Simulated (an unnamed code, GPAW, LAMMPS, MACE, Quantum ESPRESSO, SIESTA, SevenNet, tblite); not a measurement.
## Amorphous 28Y2O3-72Al2O3 (mol %) (90 atoms) in GPAW

How do the settings of GPAW change the result for amorphous 28Y2O3-72Al2O3 (mol %) (90 atoms)? A plane-wave run serves as the yardstick.

Program: GPAW 26.7.0. Level of theory: the method is named at each step. Results are calculated unless marked as measured.

### 1. The starting structure

The cell holds 90 atoms: 10 Y, 26 Al and 54 O. Cell: a = 10.194 Å, b = 10.194 Å, c = 10.194 Å, α = 90.0°, β = 90.0°, γ = 90.0°. 90 atoms (10 Er, 26 Al, 54 O) placed at random at 4.86 g/cm³, melted at 5000 K for 10 ps at fixed volume with the Morse and Coulomb pair potential with partial charges (Pedone, Malavasi, Menziani, Cormack and Segre, J. Phys. Chem. B 110, 11780 (2006)). Quenched from 5000 K to 300 K at 20 K/ps and fixed volume, held 10 ps at zero pressure, then minimised at fixed cell. Then Er was replaced by Y and the cell scaled by 1.009 (the potential has no terms for the new elements, so the cell is a start for a DFT relaxation).

The yardstick, on the same geometry:

| Item | Value |
| --- | --- |
| method | Kohn-Sham DFT, PBE, SSSP efficiency 1.3.0 pseudopotentials, plane waves (Quantum ESPRESSO 7.5); sssp-pbe-1.3.0-efficiency, cutoffs 60/480 Ry, Γ point |
| r.m.s. force component | 0.4469 eV/Å |
| longest force | 1.724 eV/Å |
| pressure | 6.434 GPa |
| gap (highest filled to lowest empty level) | 4.028 eV |
| time | 3 min on 4 MPI ranks of Arm Neoverse V1, shared host |
| CPU time | 12 min |

### 2. PBE, LCAO dzp, h 0.18 Å

Method: Kohn-Sham DFT, PBE, PAW, atomic orbitals (dzp).

Contents of run.py:

```python
import numpy as np
from ase.io import read
from gpaw import GPAW, FermiDirac

atoms = read("structure.xyz")
atoms.calc = GPAW(
    mode="lcao",
    basis="dzp",
    h=0.18,
    xc="PBE",
    kpts={"size": (1, 1, 1), "gamma": True},
    occupations=FermiDirac(0.05),
    maxiter=200,
    symmetry={"point_group": False},
    txt="gpaw.txt",
)
energy = atoms.get_potential_energy(force_consistent=True)
forces = atoms.get_forces()
print(f"energy {energy:.6f} eV")
print("forces (eV/A)")
for i, (a, f) in enumerate(zip(atoms, forces)):
    print(f"{i:4d} {a.symbol:2s} {f[0]:10.5f} {f[1]:10.5f} {f[2]:10.5f}")
print(f"Fermi level {atoms.calc.get_fermi_level():.4f} eV")
for k in range(len(atoms.calc.get_ibz_k_points())):
    for s in range(atoms.calc.get_number_of_spins()):
        e = atoms.calc.get_eigenvalues(kpt=k, spin=s)
        n = np.searchsorted(e, atoms.calc.get_fermi_level())
        print(f"k {k} spin {s} levels about the Fermi level:", np.round(e[max(n - 6, 0):n], 4).tolist(), "|", np.round(e[n:n + 6], 4).tolist())
```

Contents of structure.xyz:

```xyz
90
Lattice="10.19357 0.00000 0.00000 0.00000 10.19357 0.00000 0.00000 0.00000 10.19357" Properties=species:S:1:pos:R:3 pbc="T T T"
Y 7.46761 4.10923 7.05477
Y 5.56844 3.43228 4.81575
Y 6.09433 2.86011 0.39082
Y 7.91266 7.61093 7.31664
Y 3.79649 10.19010 5.35142
Y 7.58616 9.63221 9.79521
Y 9.14649 5.34744 9.74974
Y 7.89951 0.46167 5.56334
Y 10.12150 3.15613 5.28007
Y 2.43687 1.48245 0.56034
Al 2.56246 5.86456 4.50270
Al 0.86961 0.46697 3.84940
Al 5.97384 6.94865 4.83603
Al 9.15372 2.27164 0.01723
Al 1.53362 4.31789 0.86910
Al 7.05201 5.53766 2.61689
Al 9.96065 5.12920 3.03065
Al 4.20943 7.27148 6.79656
Al 0.21926 9.04241 1.72118
Al 3.73309 4.91962 9.20857
Al 2.83493 2.97652 3.63115
Al 9.06453 7.66088 4.13268
Al 0.95473 5.39026 6.93937
Al 4.80555 8.97839 0.26513
Al 2.36165 2.52179 7.81979
Al 2.65532 9.93832 8.16780
Al 4.21331 7.60767 2.95807
Al 7.97983 2.37041 3.07132
Al 1.08857 8.28737 6.09463
Al 6.31369 6.25600 9.81019
Al 2.33637 6.96608 1.20457
Al 10.00173 0.40458 8.01745
Al 5.04969 0.69347 2.73443
Al 0.50968 7.78615 9.12539
Al 5.29138 1.45880 7.57780
Al 7.41236 9.61733 2.66338
O 0.38899 3.28213 0.06147
O 5.25795 4.87242 10.03567
O 4.34165 9.33874 3.38773
O 4.20322 1.79937 3.99027
O 1.68989 3.79833 6.94080
O 5.51064 3.11189 7.10206
O 7.53539 8.59338 4.13828
O 8.01031 1.99193 1.30488
O 0.70162 6.16691 8.50908
O 3.50302 9.84169 9.66972
O 7.76118 2.73188 5.17028
O 3.92870 6.00738 7.89421
O 3.15022 3.23004 9.21764
O 9.56381 7.85496 5.80717
O 3.49823 1.24729 7.23417
O 5.79321 6.72653 3.05369
O 1.60192 9.62293 5.13297
O 9.33466 3.50404 3.08141
O 1.52812 1.13454 8.60439
O 7.45048 5.82675 0.95259
[... 30 atom lines left out ...]
O 8.32539 9.75678 7.57719
O 1.58551 2.00508 4.33298
O 3.55868 4.37416 4.40566
O 0.21559 8.16199 3.23004
```

On the command line:

```console
> OMP_NUM_THREADS=1 python run.py > output.txt
```

Log:

```text
energy -651.622309 eV
forces (eV/A)
   0 Y     0.35850   -0.18459    0.81875
   1 Y    -0.40834    0.09666   -0.18439
   2 Y     0.21879   -0.12447   -0.10019
   3 Y     0.49055   -0.18928   -0.77573
   4 Y     0.29384   -0.28385   -0.33787
   5 Y     0.63810    0.76062    0.34959
   6 Y    -0.08072   -0.76220    0.15450
   7 Y     0.56800    0.33066    0.50624
   8 Y    -0.22685   -0.61462   -0.19014
   9 Y     0.15219   -0.16946    0.67111
  10 Al   -0.18773   -0.08090   -0.08676
  11 Al   -0.27560   -0.59560   -0.23885
  12 Al    0.19475    0.38459   -0.34300
  13 Al   -0.01638    1.04112   -0.02222
  14 Al   -0.71662   -0.00081    0.38013
  15 Al    0.10732   -0.24716    0.65694
  16 Al   -0.21860   -0.37711   -0.04859
  17 Al    0.44118   -0.40570   -0.15768
  18 Al   -0.24013    0.03054    0.84080
  19 Al   -0.11121    0.10386   -0.71073
  20 Al   -0.12357    0.12386   -0.22677
  21 Al   -0.09957    0.44666   -0.29777
  22 Al   -0.34008   -0.02244    0.56243
  23 Al    0.07673    0.13299   -0.14698
[...]
82 O     0.49522    0.91028   -0.40251
  83 O    -0.00410   -0.65112   -1.13902
  84 O    -0.90474    0.08657   -0.09515
  85 O    -0.68279    0.86140   -1.46054
  86 O    -0.22742   -0.56972    0.49607
  87 O     0.02763   -0.14734    0.89002
  88 O     0.66839    0.03940    0.48012
  89 O     1.61767    0.06529   -0.15057
Fermi level 6.1282 eV
k 0 spin 0 levels about the Fermi level: [4.5212, 4.5411, 4.5735, 4.617, 4.6644, 4.7379] | [8.6738, 9.3499, 9.4996, 9.7932, 9.9606, 9.9636]
```

gpaw.txt:

```text
Input parameters:
  mode=LCAO(),
  basis={'default': 'dzp'},
  h=0.18,
  kpts=MonkhorstPack(size=(1, 1, 1), gamma=True),
  maxiter=200,
  occupations=Occupations(name='fermi-dirac', width=0.05, fixmagmom=False),
  symmetry=Symmetry(point_group=False),
  xc=XC(name='PBE')
Unit cell  # Å
| periodic |         x |         y |         z |   lengths |    angles |
|----------|-----------|-----------|-----------|-----------|-----------|
|      yes | 10.193570 |  0.000000 |  0.000000 | 10.193570 | 90.000000 |
|      yes |  0.000000 | 10.193570 |  0.000000 | 10.193570 | 90.000000 |
|      yes |  0.000000 |  0.000000 | 10.193570 | 10.193570 | 90.000000 |
Number of symmetries: 1
Symmetry operations  # r_c * U_cc + t_c -> r_c
|   | kind |            matrix            |
|---|------|------------------------------|
| 0 |  E   |  1, 0, 0,  0, 1, 0,  0, 0, 1 |
BZ-sampling:
  Number of BZ points: 1
  Number of IBZ points: 1
  Monkhorst-Pack size: [1, 1, 1]
  Monkhorst-Pack shift: [0, 0, 0]
[... lines left out ...]
eigensolver:
density mixing:
  MSR1-Mixer
occupation numbers:
  Fermi-Dirac:
    width: 0.0500  # eV
FastPoissonSolver using
    Stencil: 6*3+1=19 point O(h^6) finite-difference Laplacian
xc functional:
  name: PBE with 2 nearest neighbor stencil
interpolation: tri-quintic # 5. degree polynomial
convergence criteria:
- Maximum [total energy] change in last 3 cyles: 0.0005 eV / valence electron
- Maximum integral of absolute [dens]ity change: 0.0001 electrons / valence electron
- Maximum integral of absolute [eigenst]ate change: 4e-08 eV^2 / valence electron
maximum number of iterations: 200
SCF iterations
|iter     |      energy | eigst |  dens |
|---------|-------------|-------|-------|
|iter:   1| -711.149790 |      c|       |
|iter:   2| -695.017387 |      c| -0.80 |
|iter:   3| -651.163900 |      c| -0.85 |
|iter:   4| -651.412869 |      c| -1.43 |
|iter:   5| -651.661299 |      c| -1.70 |
|iter:   6| -651.623199c|      c| -2.32 |
|iter:   7| -651.622471c|      c| -3.10 |
|iter:   8| -651.622329c|      c| -3.47 |
|iter:   9| -651.622308c|      c| -3.90 |
|iter:  10| -651.622309c|      c| -4.33c|
Converged in 10 steps
Energy contributions relative to reference atoms: (reference = -1202808.868475)
Energy contributions:
  Kinetic:         949.280307
  Coulomb:        -866.084904
  Zero:             11.479716
  External:          0.000000
  Xc:             -746.297427
  Entropy:          -0.000000
  Spinorbit:         0.000000
  ----------------------------
  Free energy:    -651.622309
  Extrapolated:   -651.622309
dipole moment: (15.626459, 33.372810, -29.258971)  # |e|*Ang
Fermi level: 6.128
Eigenvalues  # (at kpt = [0.000, 0.000, 0.000])
| band index |      eig [eV] | occ [0-2] |
|------------|---------------|-----------|
|          0 |       -36.113 |     2.000 |
|        ... |               |           |
|        248 |         4.388 |     2.000 |
|        249 |         4.471 |     2.000 |
[...]
|        263 |        10.070 |     0.000 |
|        ... |               |           |
|        311 |        12.882 |     0.000 |
Gap: 3.936 eV
Transition (v -> c):
  (s=0, k=0, n=255, [0.00, 0.00, 0.00]) -> (s=0, k=0, n=256, [0.00, 0.00, 0.00])
No difference between direct/indirect transitions
```

Banners, paths, timers and routine set-up lines are dropped from the logs unmarked, and long logs keep their key lines alone; longer cuts are marked.

Compared with the plane-wave run:

| Property | Result |
| --- | --- |
| r.m.s. force component | 0.5761 eV/Å |
| r.m.s. difference of force components | 179.8 meV/Å |
| longest difference of force vectors | 582.3 meV/Å |
| force difference over r.m.s. force | 40.22 % |
| slope of forces against the reference's | 1.25 |
| correlation of force components | 0.9697 |
| gap (highest filled to lowest empty level) | 3.936 eV |
| gap difference | -0.0921 eV |

This run lies far from the reference in forces at the same functional.

Length of the force difference by element (eV/Å):

```tsv
element	atoms	mean	most
Al	26	0.21	0.43
O	54	0.35	0.58
Y	10	0.12	0.17
```

Levels nearest the highest filled one (eV from it): -0.22, -0.20, -0.16, -0.12, -0.07, 0.00, 3.94, 4.61, 4.76, 5.06, 5.22, 5.23.

A closer look about Y3, one of the 10 Y atoms: 9 atoms, nearest first, numbered in the order of the input, with positions taken from that point.

```tsv
atom	x	y	z	distance (Å)	bonds	Fx	Fy	Fz (eV/Å)
Y3	0.00	0.00	0.00	0.00	6	0.22	-0.12	-0.10
O86	-1.57	-1.26	0.99	2.25	3	-0.68	0.86	-1.46
O38	-0.84	2.01	-0.55	2.25	3	0.32	-0.70	0.64
O44	1.92	-0.87	0.91	2.29	3	-1.04	-0.60	-0.11
O60	-0.03	-1.78	-1.51	2.34	3	0.48	-0.31	1.67
O67	2.03	0.46	-1.39	2.51	4	-0.62	0.76	-0.26
O64	0.48	0.96	2.36	2.59	4	-0.23	-1.19	0.02
Al14	3.06	-0.59	-0.37	3.14	4	-0.02	1.04	-0.02
O49	-2.94	0.37	-1.37	3.27	3	0.26	-0.33	1.17
```

Atoms are counted from 1 here, from 0 in the log.

Forces lie 40 % from the reference's.

### 3. PBE, LCAO sz(dzp), h 0.18 Å

Method: Kohn-Sham DFT, PBE, PAW, atomic orbitals (sz(dzp)).

Edit run.py of step 2 so:

```diff
@@ -7,3 +7,3 @@
     mode="lcao",
-    basis="dzp",
+    basis="sz(dzp)",
     h=0.18,
```

structure.xyz is that of step 2.

Log:

```text
energy -585.421755 eV
forces (eV/A)
   0 Y     0.51631    0.25498    0.86842
   1 Y    -0.64604    0.29734    0.05643
   2 Y    -0.29568   -0.04917   -0.09896
   3 Y     0.12371   -0.09685   -1.01237
   4 Y     0.22912   -0.52064   -0.59734
   5 Y     0.67758    0.78559    0.48578
   6 Y    -0.06977   -0.68841    0.15685
   7 Y     0.18158    0.13654    0.46693
   8 Y     0.00427   -0.92501   -0.01141
   9 Y     0.24280   -0.22063    0.83248
  10 Al   -0.16842    0.28658    0.12243
  11 Al    0.34368   -0.49426    0.24207
  12 Al    1.05883    1.01469   -0.71763
  13 Al    0.61081    0.58267    0.29171
  14 Al   -0.21209   -0.31344   -0.06657
  15 Al    0.07066    0.29228    0.58653
  16 Al   -0.51997   -0.05425    0.04747
  17 Al   -0.11726   -0.41267    0.61233
  18 Al   -0.01211   -0.29442   -0.28552
  19 Al   -0.29727    0.25464   -0.81988
  20 Al   -0.20511   -0.09696   -0.44086
  21 Al   -0.26391   -0.16046    0.04418
  22 Al    0.20593    0.07554    0.74351
  23 Al   -0.19719    0.24255   -0.40464
[...]
82 O     0.52296    1.00690   -0.59359
  83 O     0.29058   -1.01974   -1.88781
  84 O    -1.02859    0.05999   -0.16842
  85 O    -1.00636    1.41772   -2.24590
  86 O    -0.50864   -0.65647    0.37681
  87 O    -0.33403    0.12194    1.13268
  88 O     1.24138    0.17070    0.68854
  89 O     1.73380    0.13531    0.00203
Fermi level 7.0674 eV
k 0 spin 0 levels about the Fermi level: [5.4788, 5.5147, 5.5553, 5.5928, 5.6558, 5.71] | [9.1981, 10.1839, 10.3716, 10.5169, 10.7319, 10.7381]
```

gpaw.txt:

```text
Input parameters:
  mode=LCAO(),
  basis={'default': 'sz(dzp)'},
  h=0.18,
  kpts=MonkhorstPack(size=(1, 1, 1), gamma=True),
  maxiter=200,
  occupations=Occupations(name='fermi-dirac', width=0.05, fixmagmom=False),
  symmetry=Symmetry(point_group=False),
  xc=XC(name='PBE')
Unit cell  # Å
| periodic |         x |         y |         z |   lengths |    angles |
[... lines left out ...]
  Fermi-Dirac:
[... lines left out ...]
convergence criteria:
- Maximum [total energy] change in last 3 cyles: 0.0005 eV / valence electron
[... lines left out ...]
Converged in 10 steps
[... lines left out ...]
  Free energy:    -585.421755
  Extrapolated:   -585.421755
dipole moment: (15.833652, 33.585444, -28.984656)  # |e|*Ang
Fermi level: 7.067
Eigenvalues  # (at kpt = [0.000, 0.000, 0.000])
| band index |      eig [eV] | occ [0-2] |
|------------|---------------|-----------|
|          0 |       -35.276 |     2.000 |
|        ... |               |           |
|        248 |         5.344 |     2.000 |
|        249 |         5.432 |     2.000 |
[...]
|        263 |        10.862 |     0.000 |
|        ... |               |           |
|        311 |        13.958 |     0.000 |
Gap: 3.488 eV
Transition (v -> c):
  (s=0, k=0, n=255, [0.00, 0.00, 0.00]) -> (s=0, k=0, n=256, [0.00, 0.00, 0.00])
No difference between direct/indirect transitions
```

Compared with the plane-wave run:

```yaml
r_m_s_force_component: 0.7752 eV/Å
r_m_s_difference_of_force_components: 459.4 meV/Å
longest_difference_of_force_vectors: 1555 meV/Å
force_difference_over_r_m_s_force: 102.8 %
slope_of_forces_against_the_reference_s: 1.476
correlation_of_force_components: 0.851
spacing_of_highest_filled_and_lowest_empty_level: 3.488 eV
gap_difference: -0.5399 eV
```

This is a coarse setting, run to see what it loses.

Against the first run (40 %), the force difference from the reference is 103 %, with 450 basis functions against 1330: the smaller basis costs accuracy.

### 4. RPBE, LCAO dzp, h 0.18 Å

Method: Kohn-Sham DFT, RPBE, PAW, atomic orbitals (dzp).

Edit run.py of step 3 so:

```diff
@@ -7,5 +7,5 @@
     mode="lcao",
-    basis="sz(dzp)",
+    basis="dzp",
     h=0.18,
-    xc="PBE",
+    xc="RPBE",
     kpts={"size": (1, 1, 1), "gamma": True},
```

structure.xyz is that of step 3.

Log:

```text
energy -617.561300 eV
forces (eV/A)
   0 Y     0.35908   -0.23349    0.82313
   1 Y    -0.42729    0.08597   -0.18215
   2 Y     0.21427   -0.10134   -0.10423
   3 Y     0.51083   -0.21248   -0.81038
   4 Y     0.29349   -0.29676   -0.35686
   5 Y     0.61713    0.77031    0.34985
[...]
87 O     0.04073   -0.15402    0.95074
  88 O     0.73165    0.06676    0.51868
  89 O     1.74767    0.02286   -0.12737
Fermi level 6.2216 eV
k 0 spin 0 levels about the Fermi level: [4.685, 4.7036, 4.7337, 4.7802, 4.8259, 4.9009] | [8.9645, 9.5731, 9.7167, 10.0218, 10.1789, 10.1977]
```

gpaw.txt:

```text
Input parameters:
  mode=LCAO(),
  basis={'default': 'dzp'},
  h=0.18,
  kpts=MonkhorstPack(size=(1, 1, 1), gamma=True),
  maxiter=200,
  occupations=Occupations(name='fermi-dirac', width=0.05, fixmagmom=False),
[... lines left out ...]
  Fermi-Dirac:
[... lines left out ...]
convergence criteria:
- Maximum [total energy] change in last 3 cyles: 0.0005 eV / valence electron
[... lines left out ...]
Converged in 10 steps
[... lines left out ...]
  Free energy:    -617.561300
[... lines left out ...]
Fermi level: 6.222
[... lines left out ...]
|        ... |               |           |
|        311 |        13.110 |     0.000 |
Gap: 4.064 eV
Transition (v -> c):
  (s=0, k=0, n=255, [0.00, 0.00, 0.00]) -> (s=0, k=0, n=256, [0.00, 0.00, 0.00])
No difference between direct/indirect transitions
```

Against the reference:

```yaml
r_m_s_force_component: 0.6017 eV/Å
r_m_s_difference_of_force_components: 213.6 meV/Å
longest_difference_of_force_vectors: 709.6 meV/Å
force_difference_over_r_m_s_force: 47.79 %
slope_of_forces_against_the_reference_s: 1.292
correlation_of_force_components: 0.9597
spacing_of_highest_filled_and_lowest_empty_level: 4.064 eV
gap_difference: 0.0356 eV
```

Against the first run (40 %), the force difference from the reference is 48 %; the model has changed, so this is no error of the program alone.

(Part 1 of 2 ends here.)

[Also dropped from logs without a mark: logging warnings of Python, and SIESTA's first energy breakdown and zero terms.]

[Logs are printed without paths, hosts, clocks, repeated set-up lines and the standing remarks that a program may print on its own settings, such as how far it seeks lower states.]

[Hosts, paths, dates, database ids (printed as entryN), source tags and the programs' standing remarks are cut or masked in the printed files.]
